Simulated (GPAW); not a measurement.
# A GW run on RbCl (Fm-3m) in GPAW, with inputs changed

A base run on RbCl (Fm-3m), then changed inputs.

Main program and level: GPAW 26.7.0; PBE and many-body steps on it, plane waves.

### 1. The starting structure

It takes space group Fm-3m (No. 225, cubic). The conventional cell has a = 6.579 Å, b = 6.579 Å, c = 6.579 Å, α = 90.00°, β = 90.00°, γ = 90.00°. Rb has 6 Cl at 3.29 Å nearest. Nearest to Cl lie 6 Rb at 3.29 Å. Farther neighbours and most contacts between anions are not listed.

Coordinates:

```xyz
2
Lattice="0.0000 3.2895 3.2895 3.2895 0.0000 3.2895 3.2895 3.2895 0.0000" Properties=species:S:1:pos:R:3 pbc="T T T"
Rb    0.0000    0.0000    0.0000
Cl    3.2895    3.2895    3.2895
```

The cell and positions come from the Crystallography Open Database and are kept as given unless a step says otherwise.

### 2. Base

This step: GPAW 26.7.0; G0W0 on PBE, plane waves, PAW.

G0W0 replaces the xc potential by the self-energy, built once from these orbitals. Only a window of levels is corrected, while the sums run over the empty bands that the input names.

run.py

```python
import json
import numpy as np
from gpaw.mpi import world
from gpaw.response.g0w0 import G0W0

gw = G0W0('full.gpw',
    filename='gw',
    kpts=[0],
    bands=(6, 10),
    ecut=105,
    nbands=173,
    integrate_gamma='WS',
    ppa=True)
gw.calculate()
res = {mode: {k: v for k, v in r.items() if k != 'sigma_eskwn'}
       for mode, r in gw.all_results.items()}

if world.rank == 0:
    with open('result.json', 'w') as f:
        json.dump(res, f, default=lambda x: x.tolist())
```

Launch:

```console
> mpirun -n 8 gpaw python run.py
```

Numbers of over 12 decimals in the logs are rounded to 6 here.

Output:

```text
Using integrator: PointIntegrator
FrequencyGridDescriptor(from 0.000+0.000j to 0.000+27.211j eV, 2 points)
Nonperiodic BCs:  [False False False]
Using integrator: PointIntegrator
FrequencyGridDescriptor(from 0.000+0.000j to 0.000+27.211j eV, 2 points)
Nonperiodic BCs:  [False False False]
  ___  _ _ _
 |   || | | |
 | | || | | |
 |__ ||_____|
 |___|

BZ k-points: Symmetries present (total): 48

  [... matrices ...]
64 k-points: 4 x 4 x 4 Monkhorst-Pack grid + [1/8,1/8,1/8]
8 k-points in the irreducible part of the Brillouin zone
       k-points in crystal coordinates                weights
   0:     0.00000000    0.00000000    0.00000000          1/64
   1:     0.25000000    0.25000000    0.00000000          6/64
   2:     0.25000000    0.25000000    0.25000000          8/64
   3:     0.50000000    0.25000000   -0.25000000          6/64
   4:     0.50000000    0.25000000    0.25000000         12/64
   5:     0.50000000    0.50000000    0.00000000          3/64
   6:     0.50000000    0.50000000    0.25000000         24/64
   7:     0.50000000    0.50000000    0.50000000          4/64

Distributing spins, k-points and bands (1 x 1 x 4) over 8 processes
Number of blocks: 1

Quasi particle states:
k-points (IBZ indices): [0]
Band range: (6, 10)
  [... matrices ...]
Computational parameters:
Plane wave cut-off: 105 eV
Number of bands: 173
Coulomb cutoff: None
Broadening: 0.1 eV

fxc modes: GW
Kernel: RPA
Using Godby-Needs plasmon-pole approximation:
  Fitting energy: i*E0, E0 = 1.000 Hartree
Summing all q:

Calculating screened Coulomb potential
No Coulomb truncation
FrequencyGridDescriptor(from 0.000+0.000j to 0.000+27.211j eV, 2 points)
Removing empty qpoint cache files...

Calculating chi0 body with:
    Ground state adapter containing:
    Number of spins: 1
    Number of kpoints: 64
    Number of irreducible kpoints: 8
    Number of completely occupied states: 8
    Number of partially occupied states: 8
    Occupied states memory: 1.6875 M / cpu

    Linear response parametrization:
    q_c: [0.0, 0.0, 0.0]
    Number of frequency points: 2
    Planewave cutoff: 105.0
    Number of bands: 173
    Number of planewaves: 169
    Broadening (eta): 1e-06
    comm.size: 8
    kncomm.size: 8
    blockcomm.size: 1

    Memory estimate of potentially large arrays:
        chi0_wGG: 0.871613 M / cpu
Integrating chi0 body.

Symmetries of q_c:
    Direct symmetries (Uq -> q): 48
    Indirect symmetries (TUq -> q): 0
In total 48 allowed symmetries.

  [... matrices ...]
8 groups of equivalent kpoints. 87.5% reduction.

Integral kind: response function
Integrating chi0 head and wings.

Symmetries of q_c:
    Direct symmetries (Uq -> q): 48
    Indirect symmetries (TUq -> q): 0
In total 48 allowed symmetries.

  [... matrices ...]
8 groups of equivalent kpoints. 87.5% reduction.

Integral kind: response function wings

Calculating chi0 body with:
    Ground state adapter containing:
    Number of spins: 1
    Number of kpoints: 64
    Number of irreducible kpoints: 8
    Number of completely occupied states: 8
    Number of partially occupied states: 8
    Occupied states memory: 1.6875 M / cpu

    Linear response parametrization:
[... the further q-points ...]

Results:
f:      Occupation numbers
eps:     KS-eigenvalues [eV]
vxc:     KS vxc [eV]
exx:     Exact exchange [eV]
sigma:   Self-energies [eV]
dsigma:  Self-energy derivatives
Z:       Renormalization factors
qp:      QP-energies [eV]

k-point 0 (0): (0.000, 0.000, 0.000)                GW
band       f     eps     vxc     exx   sigma  dsigma       Z      qp
                                                                   GW
   6   1.000  -0.219 -16.227 -20.648   2.008  -0.263   0.792  -2.131
   7   1.000  -0.219 -16.227 -20.648   2.008  -0.263   0.792  -2.131
   8   0.000   4.786  -7.697  -4.119  -2.838  -0.134   0.882   5.438
   9   0.000   7.767  -8.240  -3.917  -2.907  -0.134   0.882   9.016
```

Wall time 27 s (8 MPI ranks of Intel Xeon 6975P-C (Granite Rapids), shared host); peak memory 2.3 GiB; 3.6 min of CPU time.

Numbers from this step:

```yaml
g0w0_gap_on_the_points_computed: 7.568 eV
least_direct_g0w0_gap_on_the_computed_points: 7.568 eV
z_at_the_valence_top: 0.7918
z_at_the_conduction_bottom: 0.8815
starting_gap_on_the_mesh: 5.005 eV
k_of_the_valence_top: 0, 0, 0
k_of_the_conduction_bottom: 0, 0, 0
```

The gap on the mesh goes from 5.01 eV to 7.57 eV, a correction of +2.56 eV.

### 3. Fewer bands

run.py: that of step 2 with these lines changed.

```diff
@@ -9,4 +9,4 @@
     bands=(6, 10),
-    ecut=105,
-    nbands=173,
+    ecut=140,
+    nbands=12,
     integrate_gamma='WS',
```

Launch:

```console
> mpirun -n 8 gpaw python run.py
```

Output:

```text
Using integrator: PointIntegrator
FrequencyGridDescriptor(from 0.000+0.000j to 0.000+27.211j eV, 2 points)
Nonperiodic BCs:  [False False False]
Using integrator: PointIntegrator
FrequencyGridDescriptor(from 0.000+0.000j to 0.000+27.211j eV, 2 points)
Nonperiodic BCs:  [False False False]
  ___  _ _ _
 |   || | | |
 | | || | | |
 |__ ||_____|
 |___|

BZ k-points: Symmetries present (total): 48

  [... matrices ...]
64 k-points: 4 x 4 x 4 Monkhorst-Pack grid + [1/8,1/8,1/8]
8 k-points in the irreducible part of the Brillouin zone
       k-points in crystal coordinates                weights
   0:     0.00000000    0.00000000    0.00000000          1/64
   1:     0.25000000    0.25000000    0.00000000          6/64
   2:     0.25000000    0.25000000    0.25000000          8/64
[...]
6:     0.50000000    0.50000000    0.25000000         24/64
   7:     0.50000000    0.50000000    0.50000000          4/64

Distributing spins, k-points and bands (1 x 1 x 4) over 8 processes
Number of blocks: 1

Quasi particle states:
k-points (IBZ indices): [0]
Band range: (6, 10)
  [... matrices ...]
Computational parameters:
Plane wave cut-off: 140 eV
Number of bands: 12
Coulomb cutoff: None
Broadening: 0.1 eV

fxc modes: GW
Kernel: RPA
Using Godby-Needs plasmon-pole approximation:
  Fitting energy: i*E0, E0 = 1.000 Hartree
Summing all q:

Calculating screened Coulomb potential
No Coulomb truncation
FrequencyGridDescriptor(from 0.000+0.000j to 0.000+27.211j eV, 2 points)
Removing empty qpoint cache files...

Calculating chi0 body with:
    Ground state adapter containing:
    Number of spins: 1
    Number of kpoints: 64
    Number of irreducible kpoints: 8
    Number of completely occupied states: 8
    Number of partially occupied states: 8
    Occupied states memory: 1.6875 M / cpu

    Linear response parametrization:
    q_c: [0.0, 0.0, 0.0]
    Number of frequency points: 2
    Planewave cutoff: 140.0
    Number of bands: 12
    Number of planewaves: 283
    Broadening (eta): 1e-06
    comm.size: 8
    kncomm.size: 8
    blockcomm.size: 1

    Memory estimate of potentially large arrays:
        chi0_wGG: 2.444122 M / cpu
Integrating chi0 body.

Symmetries of q_c:
    Direct symmetries (Uq -> q): 48
    Indirect symmetries (TUq -> q): 0
In total 48 allowed symmetries.

  [... matrices ...]
8 groups of equivalent kpoints. 87.5% reduction.

Integral kind: response function
Integrating chi0 head and wings.

Symmetries of q_c:
    Direct symmetries (Uq -> q): 48
    Indirect symmetries (TUq -> q): 0
In total 48 allowed symmetries.

  [... matrices ...]
8 groups of equivalent kpoints. 87.5% reduction.

Integral kind: response function wings

Calculating chi0 body with:
    Ground state adapter containing:
    Number of spins: 1
    Number of kpoints: 64
    Number of irreducible kpoints: 8
    Number of completely occupied states: 8
    Number of partially occupied states: 8
    Occupied states memory: 1.6875 M / cpu

    Linear response parametrization:
[... the further q-points ...]

Results:
f:      Occupation numbers
eps:     KS-eigenvalues [eV]
vxc:     KS vxc [eV]
exx:     Exact exchange [eV]
sigma:   Self-energies [eV]
dsigma:  Self-energy derivatives
Z:       Renormalization factors
qp:      QP-energies [eV]

k-point 0 (0): (0.000, 0.000, 0.000)                GW
band       f     eps     vxc     exx   sigma  dsigma       Z      qp
                                                                   GW
   6   1.000  -0.219 -16.227 -20.648   2.591  -0.209   0.827  -1.733
   7   1.000  -0.219 -16.227 -20.648   2.591  -0.209   0.827  -1.733
   8   0.000   4.786  -7.697  -4.119  -1.360  -0.110   0.901   6.784
   9   0.000   7.767  -8.240  -3.917  -1.146  -0.097   0.912  10.664
```

Wall time 13 s (8 MPI ranks); peak memory 2.2 GiB.

This step gave:

```
G0W0 gap on the points computed              : 8.517 eV
least direct G0W0 gap on the computed points : 8.517 eV
Z at the valence top                         : 0.8269
Z at the conduction bottom                   : 0.9011
starting gap on the mesh                     : 5.005 eV
k of the valence top                         : 0, 0, 0
k of the conduction bottom                   : 0, 0, 0
```

### 4. Point off the mesh

run.py: that of step 3 with these lines changed.

```diff
@@ -7,6 +7,6 @@
     filename='gw',
-    kpts=[0],
+    kpts=[[0.137, 0.291, 0]],
     bands=(6, 10),
     ecut=140,
-    nbands=12,
+    nbands=267,
     integrate_gamma='WS',
```

Launch:

```console
> mpirun -n 8 gpaw python run.py
```

Output:

```text

--- the script ended with ---
ValueError: Could not find k-point: [0.137, 0.291, 0]
```

Wall time 13 s (8 MPI ranks); peak memory 1.2 GiB.

The run stopped with an error after 13 s.

The program's words: ValueError: Could not find k-point: [0.137, 0.291, 0]

The fault put into this input: point off the mesh.

### 5. The runs together

Times are wall times on 8 MPI ranks of Intel Xeon 6975P-C (Granite Rapids), shared host, good to a factor of about two.

```
        run   mesh  bands  screening cutoff (eV)  DFT gap (eV)  gap on the mesh (eV)  direct (eV)  time
       base  4×4×4    173                    105         5.005                 7.568        7.568  27 s
fewer bands  4×4×4     12                    140         5.005                 8.517        8.517  13 s
```

### 6. Outcome

```yaml
base: 7.568 eV
fewer_bands: 8.517 eV
known_limits: not at the basis limit; no spin-orbit coupling
```

In words: Fewer bands: +0.949 eV against base (keys changed: ecut_chi and nbands; the shift is their joint effect). Bands and cutoff are finite, so the gap is not at the basis limit. The miss can reach some tenths of an eV and take either sign; the mesh is an error of its own. These stock PAW sets were not made for GW. In the G0W0 runs levels were corrected at 1 k point alone, so a gap called «on the mesh» is the least over those, and an edge elsewhere would be missed. The many-body steps are scalar-relativistic: spin-orbit coupling is not in them.

[Paths, hosts, dates, memory and timing lines, banners, echoed tables and standing remarks are left out of the program output.]

[Logs are printed without paths, hosts, clocks, repeated set-up lines and the standing remarks that a program may print on its own settings, such as how far it seeks lower states.]

[Runs of the session that timed out or met a known fault of the program may be left out.]

[Hosts, paths, dates, database ids (printed as entryN), source tags and the programs' standing remarks are cut or masked in the printed files.]
